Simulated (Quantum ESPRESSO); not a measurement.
# How uniaxial strain moves the moments of FeAgO2

Aim: follow moments and order energies of FeAgO2 with uniaxial strain.

Main program and level: Quantum ESPRESSO 7.5; LDA with U = 4.5 eV on Fe d (ortho-atomic projectors); plane waves with GBRV 1.5 LDA potentials, no spin-orbit coupling.

Report form: the programs' logs are mostly left out.

The database entry behind the starting cell has ideal inner coordinates that were not refined, so it need not match the best structure at ambient conditions.

## (1) Set-up

The structure is hexagonal, space group P6_3/mmc (No. 194). The conventional cell has a = 3.039 Å, b = 3.039 Å, c = 12.395 Å, α = 90.00°, β = 90.00°, γ = 120.00°. Fe has 6 O at 2.04 Å nearest. Ag has 2 O at 2.07 Å nearest. Nearest to O lie 3 Fe at 2.04 Å and 1 Ag at 2.07 Å. Farther neighbours and most contacts between anions are not listed.

As a file:

```cif
data_structure
_symmetry_space_group_name_H-M 'P6_3/mmc'
_symmetry_Int_Tables_number 194
_cell_length_a 3.0390
_cell_length_b 3.0390
_cell_length_c 12.3950
_cell_angle_alpha 90.000
_cell_angle_beta 90.000
_cell_angle_gamma 120.000
_cell_volume 99.14
loop_
_atom_site_label
_atom_site_type_symbol
_atom_site_symmetry_multiplicity
_atom_site_Wyckoff_symbol
_atom_site_fract_x
_atom_site_fract_y
_atom_site_fract_z
_atom_site_occupancy
Fe1 Fe 2 a 0.00000 0.00000 0.00000 1
Ag1 Ag 2 c 0.33333 0.66667 0.25000 1
O1 O 4 f 0.33333 0.66667 0.08330 1
```

The cell comes from the Crystallography Open Database.

## (2) Factor along z 0.94, ferro ++

Lengths along Cartesian z scale by the factor. Atoms keep their fractional places. Seeded atoms are those given a starting moment.

pw.in reads:

```
&CONTROL
  calculation = 'scf'
  prefix = 'pwscf'
  outdir = './tmp'
  pseudo_dir = './pseudo'
  disk_io = 'nowf'
  tprnfor = .true.
  tstress = .true.
/
&SYSTEM
  ibrav = 0
  celldm(1) = 8
  nat = 8
  ntyp = 3
  ecutwfc = 40
  ecutrho = 280
  nbnd = 64
  occupations = 'smearing'
  smearing = 'fd'
  degauss = 0.00367493
  nspin = 2
  starting_magnetization(1) = 0.25
  starting_magnetization(2) = 0
  starting_magnetization(3) = 0
/
&ELECTRONS
  conv_thr = 1.6d-08
  electron_maxstep = 150
  mixing_beta = 0.3
/
ATOMIC_SPECIES
Fe     55.8450 fe_lda_v1.5.uspp.F.UPF
Ag    107.8682 ag_lda_v1.4.uspp.F.UPF
O      15.9990 o_lda_v1.2.uspp.F.UPF
CELL_PARAMETERS alat
   0.7178597115922    0.0000000000000    0.0000000000000
  -0.3589298557961    0.6216847465920    0.0000000000000
   0.0000000000000    0.0000000000000    2.7522207494815
ATOMIC_POSITIONS crystal
Fe      0.0000000000    0.0000000000    0.0000000000
Fe      0.0000000000    0.0000000000    0.5000000000
Ag      0.3333333333    0.6666666667    0.2500000000
Ag      0.6666666667    0.3333333333    0.7500000000
O       0.3333333333    0.6666666667    0.0833000000
O       0.6666666667    0.3333333333    0.5833000000
O       0.3333333333    0.6666666667    0.4167000000
O       0.6666666667    0.3333333333    0.9167000000
K_POINTS automatic
8 8 2 0 0 0
HUBBARD {ortho-atomic}
U Fe-3d 4.5000
```

The run is started by

```
$ OMP_NUM_THREADS=1 mpirun -n 4 pw.x -nk 4 -in pw.in > pw.out
```

It took 67 s on 4 MPI ranks of Arm Neoverse V2, shared host; peak memory 0.66 GiB.

Spin moment in the atom's sphere by atom:

```csv
atom,spin moment in the atom's sphere (μB)
Fe1,3.94
Fe2,3.94
Ag3,0.06
Ag4,0.06
O5,0.28
O6,0.28
O7,0.28
O8,0.28
```

Numbers from this step:

```
smearing term TS       : 3.06e-5 eV
pressure               : 8.634 GPa
magnetization          : 10 μB
absolute magnetization : 10.00 μB
final state            : ferromagnetic
```

## (3) Factor along z 0.94, antiferro +-

Edit pw.in of step 2 so:

```diff
@@ -13,6 +13,6 @@
   nat = 8
-  ntyp = 3
+  ntyp = 4
   ecutwfc = 40
   ecutrho = 280
-  nbnd = 64
+  nbnd = 60
   occupations = 'smearing'
@@ -22,4 +22,5 @@
   starting_magnetization(1) = 0.25
-  starting_magnetization(2) = 0
+  starting_magnetization(2) = -0.25
   starting_magnetization(3) = 0
+  starting_magnetization(4) = 0
 /
@@ -31,3 +32,4 @@
 ATOMIC_SPECIES
-Fe     55.8450 fe_lda_v1.5.uspp.F.UPF
+Fe1    55.8450 fe_lda_v1.5.uspp.F.UPF
+Fe2    55.8450 fe_lda_v1.5.uspp.F.UPF
 Ag    107.8682 ag_lda_v1.4.uspp.F.UPF
@@ -39,4 +41,4 @@
 ATOMIC_POSITIONS crystal
-Fe      0.0000000000    0.0000000000    0.0000000000
-Fe      0.0000000000    0.0000000000    0.5000000000
+Fe1     0.0000000000    0.0000000000    0.0000000000
+Fe2     0.0000000000    0.0000000000    0.5000000000
 Ag      0.3333333333    0.6666666667    0.2500000000
@@ -50,2 +52,3 @@
 HUBBARD {ortho-atomic}
-U Fe-3d 4.5000
+U Fe1-3d 4.5000
+U Fe2-3d 4.5000
```

It took 75 s on 4 MPI ranks; peak memory 0.68 GiB; 5 min of CPU time.

Spin moment in the atom's sphere by atom:

```csv
atom,spin moment in the atom's sphere (μB)
Fe1,3.93
Fe2,-3.93
Ag3,0.00
Ag4,0.00
O5,0.27
O6,-0.27
O7,-0.27
O8,0.27
```

Read from the output:

| Quantity | Value |
| --- | --- |
| smearing term TS | 1.02e-5 eV |
| pressure | 8.433 GPa |
| magnetization | 0 μB |
| absolute magnetization | 9.779 μB |
| final state | antiferromagnetic |

## (4) Factor along z 0.94, no spin polarisation

Edit pw.in of step 3 so:

```diff
@@ -13,3 +13,3 @@
   nat = 8
-  ntyp = 4
+  ntyp = 3
   ecutwfc = 40
@@ -20,7 +20,2 @@
   degauss = 0.00367493
-  nspin = 2
-  starting_magnetization(1) = 0.25
-  starting_magnetization(2) = -0.25
-  starting_magnetization(3) = 0
-  starting_magnetization(4) = 0
 /
@@ -32,4 +27,3 @@
 ATOMIC_SPECIES
-Fe1    55.8450 fe_lda_v1.5.uspp.F.UPF
-Fe2    55.8450 fe_lda_v1.5.uspp.F.UPF
+Fe     55.8450 fe_lda_v1.5.uspp.F.UPF
 Ag    107.8682 ag_lda_v1.4.uspp.F.UPF
@@ -41,4 +35,4 @@
 ATOMIC_POSITIONS crystal
-Fe1     0.0000000000    0.0000000000    0.0000000000
-Fe2     0.0000000000    0.0000000000    0.5000000000
+Fe      0.0000000000    0.0000000000    0.0000000000
+Fe      0.0000000000    0.0000000000    0.5000000000
 Ag      0.3333333333    0.6666666667    0.2500000000
@@ -52,3 +46,2 @@
 HUBBARD {ortho-atomic}
-U Fe1-3d 4.5000
-U Fe2-3d 4.5000
+U Fe-3d 4.5000
```

It took 34 s on 4 MPI ranks; peak memory 0.46 GiB.

Read from the output:

```
smearing term TS : 0.06181 eV
pressure         : -13.69 GPa
final state      : non-magnetic (no spin polarisation)
```

## (5) Factor along z 1.06, ferro ++

Edit pw.in of step 4 so:

```diff
@@ -16,3 +16,3 @@
   ecutrho = 280
-  nbnd = 60
+  nbnd = 64
   occupations = 'smearing'
@@ -20,2 +20,6 @@
   degauss = 0.00367493
+  nspin = 2
+  starting_magnetization(1) = 0.25
+  starting_magnetization(2) = 0
+  starting_magnetization(3) = 0
 /
@@ -33,3 +37,3 @@
   -0.3589298557961    0.6216847465920    0.0000000000000
-   0.0000000000000    0.0000000000000    2.7522207494815
+   0.0000000000000    0.0000000000000    3.1035680792026
 ATOMIC_POSITIONS crystal
```

Elapsed: 76 s, on 4 MPI ranks; peak memory 0.73 GiB.

This step gave:

```yaml
smearing_term_ts: 4.79e-5 eV
pressure: -14.78 GPa
magnetization: 10 μB
absolute_magnetization: 10.00 μB
final_state: ferromagnetic
largest_moment: 3.986 μB
```

## (6) All points

The runs not shown differ from these in the moved quantity alone.

Ferrimagnetic means that a moment over 0.15 μB on a transition or rare-earth metal, induced ones included, opposes the net moment. States, by row:

```csv
c axis,ferro ++,antiferro +-,no spin polarisation
0.94,ferromagnetic,antiferromagnetic,non-magnetic
0.97,ferromagnetic,antiferromagnetic,non-magnetic
1,ferromagnetic,antiferromagnetic,non-magnetic
1.03,ferromagnetic,ferrimagnetic,non-magnetic
1.06,ferromagnetic,antiferromagnetic,non-magnetic
```

The largest site moment by c axis:

```csv
c axis (factor),ferro ++ (μB),antiferro +- (μB)
0.9400,3.94,3.93
0.9700,3.96,3.95
1.0000,3.97,3.96
1.0300,3.98,3.97
1.0600,3.99,3.98
```

Table of energy less that of the parallel start by c axis; values in meV a seeded atom:

```csv
c axis (factor),antiferro +-,no spin polarisation
0.9400,-13.3,1799
0.9700,-10.5,2003
1.0000,-8.69,2186
1.0300,384,2346
1.0600,-7.02,2483
```

Energy over the lowest against c axis; values in meV an atom:

```csv
c axis (factor),ferro ++,antiferro +-,no spin polarisation
0.9400,40.9,37.5,491
0.9700,3.12,0.498,504
1.0000,2.17,0,549
1.0300,29.4,125,616
1.0600,78.7,76.9,699
```

## (7) Summary of results

- moment, parallel start: 3.94 to 3.99 μB
- states met from these starts: antiferromagnetic, ferrimagnetic and ferromagnetic

In words: The moment of the parallel start goes from 3.94 μB at 0.94 to 3.99 μB at 1.06. The net moment of the cell goes from 10 to 10 μB. The radius of the spheres follows the nearest distance, so part of the change of the site moments is the spheres'. The largest moment of the start antiferro +- lies between 3.93 and 3.98 μB. Under a U these runs seem to end in unlike orbital states: the fillings of their corrected shells differ, or their energies lie too far apart for exchange alone. The differences are then no exchange energies, and the ranking says little of the magnetic order. Seeding all runs from one set of occupation matrices is the usual remedy.

[Logs and program files are shortened in this print: banners, set-up blocks, solver, clock and traceback lines can be left out without a mark of their own.]

[Logs are printed without paths, hosts, clocks, repeated set-up lines and the standing remarks that a program may print on its own settings, such as how far it seeks lower states.]

[Hosts, paths, dates, database ids (printed as entryN), source tags and the programs' standing remarks are cut or masked in the printed files.]

[Where a cell is said to come from a database of computed structures, the database is the Materials Project.]
